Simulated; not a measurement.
# The antisite P_B in BP (F-43m) at charge −1, part 2 of 2

One charge state (−1) of a antisite in BP (F-43m), run in a cell of 54 host atoms with 1 B taken out and 1 P put in.

Plane-wave PAW DFT, r2SCAN; relaxation and single points of a defect supercell at fixed charge in a uniform background.

So far: Set-up; Relaxing the atoms, r2SCAN.

## 3. Single point

Level of this step: plane-wave PAW DFT, r2SCAN; single point of a charged defect supercell on the structure relaxed with r2SCAN; PAW set soft_1.

This run also reports how far each state near the gap is spread, and the spin density at the nuclei.

Contents of qm1_M1.point/input.yaml:

```yaml
crystal:
  checkpoint: "../qm1_M1.relax.run"
  host: checkpoint
total_charge: -1
basis:
  ecutwfc: 500
  xc_grid: 2
hamiltonian:
  xc: r2scan
  pseudopotentials: { kind: paw, paw: { folder: soft_1 } }
kpoints:
  mp_grid: { grid: [2, 2, 2], shift: [0.5, 0.5, 0.5] }
magnetization:
  spin_polarized: true
  initial_magnetization: 1
  spin_locking: { lock_magnetization: hard }
scf:
  occupations: { method: fixed }
  max_iter: 100
output:
  forces: true
  eigenvalues: true
  charged_corrections:
    epsilon: 9.31
    static_epsilon: 9.42
    defect_position: [0.666667, 0.333333, 0.666667]
  eigenstates: { localisation: true }
  populations: true
  efg: {}
checkpoint:
  read: "../qm1_M1.relax.run"
  write: "../qm1_M1.point.run"
  compress: false
  write_wavefunctions: false
  write_every: 100000
```

Command:

```sh
> dft run input.yaml --threads 4 --pin off --max-ram 7536MiB --backend cpu --events-out ev --progress --plain --runs-dir out
```

Numbers of over 12 decimals in the logs are rounded to 6 here.

What it wrote:

```text
[...]
crystal.checkpoint: the structure is that of <dir>, a `relax` run, at its step 10: its result, under r2scan at a charge of -1 e; 54 atoms read, 0 with a starting moment; crystal.structure_sha256 for this input is
[...]
Crystal: 54 atoms, lattice volume = 630.129 Å³
Basis set: ecut = 500 eV, 16049 PW (Γ), exchange–correlation on 144×144×144 points (8 copies of the dense FFT grid, shifted against one another)
Bands: 164, of which v1, the nominal top of the filled ones, is band 110 counted from 1 (109 counted from 0)
Symmetry: 1 space group operations
[...]
k-points: 4 of 8 (time reversal used)
[...]
Stability of the state it starts from, as read at its close in the collinear treatment: not read, because the mixer in use, unlike msr1, does not test its closes by its own steps (another_mixer); its run was given moments
Starting moments: Σ|m| = 1 μB on 54 of 54 sites; this step starts from the density that it was given
[...]
SCF iter   1: F=—  HF=-25337.970125 eV  |F-HF|=—  |Δ(HF+E_count)|=         —  Δρ=1.93e-7 (↑1.93e-7 ↓1.85e-7)  dr2=8.56e-10  dr2_τ=3.51e-12  dr2_m=3.37e-12  M=1.000 μB ∫|m|=1.073 μB  β_m=1.20  ethr=1.24e-12  ⟨swp⟩=3.5  Hψ=3078  notcnv=0
[...]
SCF iter   2: F=-25337.970125 eV  HF=-25337.970125 eV  |F-HF|=6.55e-11  |Δ(HF+E_count)|=  8.37e-11  Δρ=1.44e-7 (↑1.42e-7 ↓1.44e-7)  dr2=5.33e-10  dr2_τ=1.94e-12  dr2_m=1.07e-13  M=1.000 μB ∫|m|=1.073 μB  ethr=1.00e-12  ⟨swp⟩=1.0  Hψ=1344  notcnv=0
SCF 1 converged in 2 iterations: F = -25337.970125 eV  dr2 = 5.33e-10
[...]
this state was not tested for a lower state beside it, because the mixer in use, unlike msr1, does not test its closes by its own steps (another_mixer; see scf.mixing.algorithm and scf.lower_state_search)
SCF converged after 2 iterations
Magnetization: 1.0000 μB (110.0000 up, 109.0000 down)
Absolute magnetization: 1.0749 μB (∫|ρ↑−ρ↓|, with the PAW one-centre terms)
[...]
Per-site moments (μB) at R_I (Å): [(0.00162126, 0.808995), (0.00306938, 0.802738), (0.00227725, 0.808743), [... 51 left out ...]
Free energy (F): -25337.970125 eV
[...]
Internal energy: -25337.970125 eV  (E = F + TS)
E sigma→0 (E₀):  -25337.970125 eV
Fermi energy:    11.170060 (↑ 11.321066, ↓ 10.822728) eV
[...]
--- Forces (eV/Å), atoms counted from 1 ---
  atom   1  B      0.00034447     0.00026186     0.00003667
  atom   2  P      0.00053558    -0.00049973    -0.00004098
  [... 19 atoms left out ...]
  atom  22  P      0.00138079     0.00054205     0.00210532
  [... 1 atom left out ...]
  atom  24  P     -0.00119537    -0.00162857     0.00037734
  atom  25  B     -0.00031888     0.00097076    -0.00008813
  [... 2 atoms left out ...]
  atom  28  P      0.00065462    -0.00441343     0.00033780
  atom  29  B     -0.00052581    -0.00095860    -0.00016356
  [... 10 atoms left out ...]
  atom  40  P     -0.00261792    -0.00034438    -0.00003517
  atom  41  B     -0.00061702     0.00004618    -0.00049070
  [... 1 atom left out ...]
  atom  43  B      0.00047452     0.00008723     0.00017849
  [... 1 atom left out ...]
  atom  45  B     -0.00031421    -0.00086286    -0.00085817
  [... 1 atom left out ...]
  atom  47  P      0.00217172     0.00432428    -0.00137033
  [... 7 atoms left out ...]
  max |Σ_I F_I| component: 1.53e-3 eV/Å
--- PAW observables at the nuclei: V_zz in 10²¹ V/m², potentials from the cell's mean, atoms counted from 1 ---
  [... 42 lines on atoms farther from the defect left out ...]
  atom  22  P  V_zz =    +5.202129   η = 0.0059   by run symmetry: allowed
            electrostatic potential = -1495.206317 V   contact ρ = 16085.834386 e/Å³   contact ρ_s (e/Å³): all electrons +1.453347, valence +1.389355
  [... 2 lines on atoms farther from the defect left out ...]
  atom  24  P  V_zz =    +5.918598   η = 0.0609   by run symmetry: allowed
[...]
atom  25  B  V_zz =    +0.159457   η = 0.5432   by run symmetry: allowed
[...]
atom  28  P  V_zz =    +6.061808   η = 0.0586   by run symmetry: allowed
[...]
atom  29  B  V_zz =    +0.128029   η = 0.0940   by run symmetry: allowed
[...]
atom  40  P  V_zz =    +6.058752   η = 0.0587   by run symmetry: allowed
[...]
atom  41  B  V_zz =    +0.127957   η = 0.0875   by run symmetry: allowed
[...]
atom  43  B  V_zz =    +0.197896   η = 0.5465   by run symmetry: allowed
[...]
atom  45  B  V_zz =    +0.126403   η = 0.2485   by run symmetry: allowed
[...]
atom  47  P  V_zz =    -1.297506   η = 0.5152   by run symmetry: allowed
[...]
--- Charged-cell corrections in eV (Makov–Payne, q = -1.000 e, ε = 9.310 of the electrons, 9.420 with the ions) ---
[...]
E_corr1          = +0.260537  (monopole, q²α_M/2εL)
  F Makov-Payne    = n/a  (the rows are of the electrons' constant alone; dft place-levels tells what screens the charge)
[...]
--- Band table (eV; the first three rows and the last of 8) ---
[...]
[... further k-points left out ...]
--- Löwdin populations: 54 sites ---
  site symbol       q [e]    m [muB]
     0      B      3.6605     0.0053
     1      P      4.2997     0.0083
  [... 19 atoms left out ...]
    21      P      4.4189     0.1768
  [... 1 atom left out ...]
    23      P      4.3738     0.0408
    24      B      3.6738     0.0082
  [... 2 atoms left out ...]
    27      P      4.3537     0.0247
    28      B      3.6703     0.0004
  [... 10 atoms left out ...]
    39      P      4.3542     0.0252
    40      B      3.6703     0.0004
  [... 1 atom left out ...]
    42      B      3.6752     0.0125
  [... 1 atom left out ...]
    44      B      3.6704     0.0010
  [... 1 atom left out ...]
    46      P      4.8440     0.2245
  [... 7 atoms left out ...]
  spilling = 0.010488 (of n_electrons = 219.000000)
```

Elapsed: 85 s, on 4 threads of Arm Neoverse N1, shared host; peak memory 2.9 GiB; 5.6 min of CPU time.

From eigenstates.tsv, first k-point; energies on the run's zero. The participation number counts the atoms that a state is spread over, of 54; bands count from 0.

```
spin  band  energy (eV)  occupation  participation  largest share on  share
down   103        8.121        1.00           53.0               B33   0.02
down   104        8.128        1.00           53.2               B19   0.02
down   105        8.318        1.00           52.9               B21   0.02
down   106        9.062        1.00           52.6               B15   0.02
down   107        9.070        1.00           52.8               B23   0.02
down   108       10.693        1.00           28.6               P47   0.09
down   109       11.019        0.00           40.0               P47   0.08
down   110       11.037        0.00           42.1               P47   0.07
down   111       11.219        0.00           32.0               P47   0.10
down   112       11.379        0.00           44.8               P24   0.05
down   113       11.381        0.00           44.8               P28   0.04
  up   104        8.105        1.00           53.1               B19   0.02
  up   105        8.297        1.00           52.6               B21   0.03
  up   106        9.049        1.00           52.6               B15   0.02
  up   107        9.050        1.00           52.7               B23   0.02
  up   108       10.579        1.00           26.4               P47   0.09
  up   109       10.911        1.00           32.6               P47   0.10
  up   110       10.993        0.00           38.8               P47   0.08
  up   111       11.027        0.00           21.4               P47   0.14
  up   112       11.333        0.00           45.3               P24   0.05
  up   113       11.354        0.00           44.6               P28   0.04
  up   114       11.572        0.00           48.7               P14   0.04
```

Löwdin populations of the atoms near the centre, and their excess over far atoms of the same element, which can also hold differences between inequivalent host sites (the log counts sites from 0):

```csv
atom,distance from the centre (Å),electrons,excess
P47,0.08,4.844,0.539
P22,2.17,4.419,0.114
P28,2.17,4.354,0.049
P24,2.18,4.374,0.069
P40,2.18,4.354,0.049
B29,3.23,3.670,0.013
B45,3.23,3.670,0.013
B41,3.23,3.670,0.013
```

The largest moments in the atoms' spheres: P47 0.09, P22 0.06, P24 0.02, P40 0.01, P28 0.01, P34 0.01 μB.

Contact couplings A = (2/3) μ0 ge μB gN μN ρs / (2S h), for each element's most abundant magnetic isotope:

```csv
atom,isotope,distance from the centre (Å),contact spin density (e/Å³),A (MHz)
P47,31P,0.08,2.03,544.2
P22,31P,2.17,1.45,390.0
P24,31P,2.18,0.711,190.7
P40,31P,2.18,0.369,98.9
P28,31P,2.17,0.360,96.6
P4,31P,4.93,0.229,61.4
P34,31P,4.94,0.228,61.1
P16,31P,4.94,0.212,56.9
P20,31P,4.94,0.212,56.9
P10,31P,3.76,0.205,55.1
```

## 4. A variation

The same structure is run with another model, to see what that does to the forces and levels; the change is named below.

Contents of qm1_M1.try0/input.yaml:

```yaml
crystal:
  lattice:
    - [0.0, 6.80455623, 6.80455623]
    - [6.80455623, 0.0, 6.80455623]
    - [6.80455623, 6.80455623, 0.0]
  atoms:
    - { symbol: B, position: [0.00042314, -0.00043493, -2.067e-05] }
    - { symbol: P, position: [0.25093156, 0.24970399, 0.24983566] }
[... 19 atom lines left out ...]
    - { symbol: P, position: [0.57453798, 0.240753, 0.57461599] }
[... 1 atom line left out ...]
    - { symbol: P, position: [0.5737279, 0.23993619, 0.94349899] }
    - { symbol: B, position: [0.33023715, 0.33353199, 0.00218576] }
[... 2 atom lines left out ...]
    - { symbol: P, position: [0.57365313, 0.61009715, 0.57389578] }
    - { symbol: B, position: [0.33063688, 0.33406763, 0.66765316] }
[... 10 atom lines left out ...]
    - { symbol: P, position: [0.94389396, 0.23985711, 0.57389] }
    - { symbol: B, position: [0.66784117, -0.00313744, 0.6676493] }
[... 1 atom line left out ...]
    - { symbol: B, position: [0.66717153, 0.33339311, 0.00192227] }
[... 1 atom line left out ...]
    - { symbol: B, position: [0.66786671, 0.33408974, 0.33036021] }
[... 1 atom line left out ...]
    - { symbol: P, position: [0.6715752, 0.33789044, 0.66753148] }
[... 3 atom lines left out ...]
    - { symbol: B, position: [0.66712162, 0.66887818, 0.33019875] }
[... 1 atom line left out ...]
    - { symbol: B, position: [0.66692998, 0.66915941, 0.66677354] }
    - { symbol: P, position: [0.91697771, 0.91632481, 0.91649204] }
  host:
    repeats: [3, 3, 3]
    atoms:
      - { symbol: B, position: [0.0, 0.0, 0.0] }
      - { symbol: P, position: [0.75, 0.75, 0.75] }
total_charge: -1
basis:
  ecutwfc: 500
  xc_grid: 2
hamiltonian:
  xc: r2scan
  dispersion: d3bjatm
  pseudopotentials: { kind: paw, paw: { folder: soft_1 } }
kpoints:
  mp_grid: { grid: [2, 2, 2], shift: [0.5, 0.5, 0.5] }
magnetization:
  spin_polarized: true
  initial_magnetization: 1
  spin_locking: { lock_magnetization: hard }
scf:
  occupations: { method: fixed }
  max_iter: 100
output:
  forces: true
  eigenvalues: true
  charged_corrections:
    epsilon: 9.31
    static_epsilon: 9.42
    defect_position: [0.666667, 0.333333, 0.666667]
```

What it wrote:

```text
[...]
Crystal: 54 atoms, lattice volume = 630.129 Å³
Basis set: ecut = 500 eV, 16049 PW (Γ), exchange–correlation on 144×144×144 points (8 copies of the dense FFT grid, shifted against one another)
Bands: 164, of which v1, the nominal top of the filled ones, is band 110 counted from 1 (109 counted from 0)
Symmetry: 1 space group operations
[...]
k-points: 4 of 8 (time reversal used)
[...]
Starting moments: Σ|m| = 1 μB on 54 of 54 sites
[...]
SCF iter   1: F=—  HF=-25355.266599 eV  |F-HF|=—  |Δ(HF+E_count)|=         —  Δρ=4.26e-2 (↑4.20e-2 ↓4.26e-2)  dr2=5.04e1  dr2_τ=1.43e0  dr2_m=3.80e-3  M=1.000 μB ∫|m|=1.000 μB  β_m=1.20  ethr=3.10e-3  ⟨swp⟩=5.8  Hψ=4946  notcnv=0  defer=400
[...]
SCF iter  14: F=-25345.179595 eV  HF=-25345.179595 eV  |F-HF|=2.28e-9  |Δ(HF+E_count)|=   7.52e-9  Δρ=3.65e-7 (↑3.29e-7 ↓3.65e-7)  dr2=2.52e-9  dr2_τ=3.33e-11  dr2_m=7.38e-11  M=1.000 μB ∫|m|=1.073 μB  ethr=4.84e-12  ⟨swp⟩=3.6  Hψ=3101  notcnv=0
SCF 1 converged in 14 iterations: F = -25345.179595 eV  dr2 = 2.52e-9
[...]
SCF converged after 14 iterations
Magnetization: 1.0000 μB (110.0000 up, 109.0000 down)
Absolute magnetization: 1.0749 μB (∫|ρ↑−ρ↓|, with the PAW one-centre terms)
[...]
Per-site moments (μB) at R_I (Å): [(0.00162131, 0.808995), (0.00306934, 0.802738), (0.00227736, 0.808743), [... 51 left out ...]
Free energy (F): -25345.179595 eV
[...]
Internal energy: -25345.179595 eV  (E = F + TS)
E sigma→0 (E₀):  -25345.179595 eV
Fermi energy:    11.170061 (↑ 11.321067, ↓ 10.822730) eV
[...]
--- Forces (eV/Å), atoms counted from 1 ---
  atom   1  B      0.00034880    -0.00007962     0.00004693
  atom   2  P      0.00057607    -0.00021861    -0.00001772
  [... 19 atoms left out ...]
  atom  22  P      0.00124226     0.00039947     0.00195007
  [... 1 atom left out ...]
  atom  24  P     -0.00103746    -0.00147954     0.00018569
  atom  25  B     -0.00029972     0.00107644    -0.00008794
  [... 2 atoms left out ...]
  atom  28  P      0.00082865    -0.00461521     0.00049364
  atom  29  B     -0.00059764    -0.00095162    -0.00015689
  [... 10 atoms left out ...]
  atom  40  P     -0.00282591    -0.00016822     0.00013140
  atom  41  B     -0.00061623    -0.00003155    -0.00049252
  [... 1 atom left out ...]
  atom  43  B      0.00051871     0.00012671     0.00011224
  [... 1 atom left out ...]
  atom  45  B     -0.00031722    -0.00086641    -0.00092803
  [... 1 atom left out ...]
  atom  47  P      0.00217904     0.00431048    -0.00139044
  [... 7 atoms left out ...]
  max |Σ_I F_I| component: 1.52e-3 eV/Å
[...]
E_corr1          = +0.260537  (monopole, q²α_M/2εL)
[...]
--- Band table (eV; the first three rows and the last of 8) ---
[...]
[... further k-points left out ...]
```

The job ended after 3.3 min (4 threads; peak memory 3.1 GiB; 13 min of CPU time).

The column dr2 measures how far the density is from self-consistency, as an energy; F and HF (Harris–Foulkes) agree once it is small.

The change under test: hamiltonian.dispersion = "d3bjatm". Keys that steer the run, such as step limits, occupations and the start, can differ too, as the input shows.

The dispersion term adds to the total energy, which moves by -7.21 eV. The largest force component is 0.005 eV/Å, against 0.004 at the end of the first run.

From the caveats of place-levels on the r2SCAN run of this state at a 2×2×2 shifted mesh, each cut to its opening words:

- charge −1 (1 μB): it parts from the run at its places by a charge that spreads by about 1.6 Å along one vector (1.4 Å or more is wide), by its potential at epsilon 9.31, taken [...]
- charge −1 (1 μB): a band-filling correction moves a carrier to the host's band edge, which changes its energy by -0.551 eV
- charge −1 (1 μB): filled levels lie above empty ones at the fixed electron count
- charge −1 (1 μB): flagged: stability check not made

## 5. Results

```yaml
charge: −1
total_moment: 1.00 μB, locked in the input
energy_gained_in_the_first_finished_relaxation_of_this_state_as_set_up: 3.63 eV, from the randomly displaced start
largest_displacement_from_the_ideal_sites: 0.21 Å
neighbours_of_p47: P 2.14, P 2.14, P 2.17, P 2.26, B 3.16, B 3.16, B 3.18, B 3.22, B 3.22 Å
move_of_p47_off_its_site: 0.08 Å
states_at_the_filling_edge: highest filled above lowest empty
```

What this shows: At charge −1 the cell relaxes by 3.63 eV from its start (a figure that depends in part on that start) in its first finished relaxation; after the last one (r2SCAN) atoms stand up to 0.21 Å from the ideal sites. place-levels (r2SCAN) holds charge −1 at 1 μB, and puts (0/−1) at 1.49 eV (with band filling) (no change of the lowest state) and (−1/−2) at 1.45 eV (with band filling) (no change of the lowest state) above the valence top, with a gap of 1.41 eV. The energy fell by 3.629 eV from the randomly displaced start; against the sites as typed, P24 ends farthest off, by 0.21 Å, once the mean shift is taken out. Against a neutral run at the same places, place-levels reads the difference in charge as wide (1.57 Å where it is widest against the cell, wide from 1.36 Å); the carrier so read can be that of either run. Under r2SCAN at a 2×2×2 shifted mesh, the highest filled level lies above the lowest empty one, over k-points or spin channels, which fixed occupations don't describe. Under r2SCAN at a 2×2×2 shifted mesh, the place-levels run that reads this state adds a band-filling term of -0.55 eV, which it does where it finds carriers beyond a band edge of the host. Under r2SCAN the spin or a carrier reads as spread out; as far as it is, those hyperfine couplings shrink as the cell grows and aren't those of a centre alone. Limits: r2SCAN makes the gap too small and tends to spread out bound carriers.

[Logs are printed without paths, hosts, clocks, repeated set-up lines and the standing remarks that a program may print on its own settings, such as how far it seeks lower states.]

[Hosts, paths, dates, database ids (printed as entryN), source tags and the programs' standing remarks are cut or masked in the printed files.]

[A defect's name tells the site on which it was built; relaxed atoms can leave that site.]

[For some hosts the program warned that the k-mesh of the response run may be too coarse for force constants and the static dielectric constant; such warnings are not shown here.]
